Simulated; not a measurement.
**What do other settings change for C2/c (COD entry) CaAlF5, displaced supercell (56 atoms)?**

The cell holds 56 atoms: 8 Ca, 8 Al and 40 F. Cell: a = 8.712 Å, b = 12.634 Å, c = 7.349 Å, α = 90.0°, β = 115.0°, γ = 90.0°. It derives from CaAlF5 (C2/c, COD entry), repeated 1×2×1. C2/c (COD entry) CaAlF5 (cell 8.712, 6.317, 7.349, 90, 115, 90), 1 x 2 x 1 conventional cells; every coordinate displaced by a Gaussian of 0.03 Å.

Geometry: as built.

Reference run: Kohn-Sham DFT, PBE, PAW (set soft_2), plane waves, cutoff 420 eV, k-mesh 1×1×2, fixed occupations.

```
r.m.s. force component                           : 0.5873 eV/Å
pressure                                         : 4.74 GPa
gap (highest filled to lowest empty level) : 7.048 eV
SCF cycles                                       : 8
time                                             : 35 s on 4 threads of AMD EPYC 7571, shared host
```

Variants, in no order:
A. cutoff 300 eV
B. support functions medium
C. functional LDA

**Question.** Rank the variants by how far their forces lie from the reference's, least first.

B, A, C.

```
                    variant  Δ force, r.m.s. (meV/Å)  share of r.m.s. force (%)
B. support functions medium                    0.922                      0.157
           A. cutoff 300 eV                       37                        6.3
          C. functional LDA                      112                       19.0
```

[Logs are printed without paths, hosts, clocks, repeated set-up lines and the standing remarks that a program may print on its own settings, such as how far it seeks lower states.]

[Hosts, paths, dates, database ids (printed as entryN), source tags and the programs' standing remarks are cut or masked in the printed files.]
